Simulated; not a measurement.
Computed results, one entry a study.

```
AlN (P6_3mc): phonons and vibrational spectra
1.0
     3.13024    0.00000    0.00000
    -1.56512    2.71087    0.00000
     0.00000    0.00000    5.01798
Al N
2 2
Direct
  0.33333 0.66667 0.99923
  0.66667 0.33333 0.49923
  0.33333 0.66667 0.38077
  0.66667 0.33333 0.88077
# method: DFT PBE, scalar-relativistic, plane waves, PAW
# program: unnamed code
# settings of one run: cutoff 420 eV, 9×9×4 k-mesh, fixed occupations
# cost: 3 runs, 20 s in all on 4 threads of Arm Neoverse V2, shared host (the runs of this entry)
# notes: The database entry behind the starting cell differs from later determinations by our own check (inner coordinate u about 0.002 short). The program’s warnings: field response mesh resolution. With the field response the log warns that the k mesh is coarse for the force constants too, so the frequencies may not be converged. With the macroscopic field of the longitudinal modes the top of the zone-centre spectrum lies at 882 cm⁻¹, against 705 cm⁻¹ without it. These are harmonic frequencies at zero temperature: anharmonic shifts, linewidths and thermal expansion are left out.
# space group after relaxation (within 0.01 Å): P6_3mc
# volume per atom: 10.6 Å³
# gap on the k-mesh: 4.03 eV
# highest optical mode at the zone centre (no LO-TO term): 705 cm⁻¹
# top of the zone-centre spectrum with the field: 882 cm⁻¹
# lowest optical zone-centre mode: 237 cm⁻¹
# mean high-frequency dielectric constant: 4.55
# mean static dielectric constant: 8.81
# largest Born charge (third of the trace): 2.58 e
# imaginary modes at Γ (the only wavevector solved): none
```

[Logs are printed without paths, hosts, clocks, repeated set-up lines and the standing remarks that a program may print on its own settings, such as how far it seeks lower states.]

[Hosts, paths, dates, database ids (printed as entryN), source tags and the programs' standing remarks are cut or masked in the printed files.]
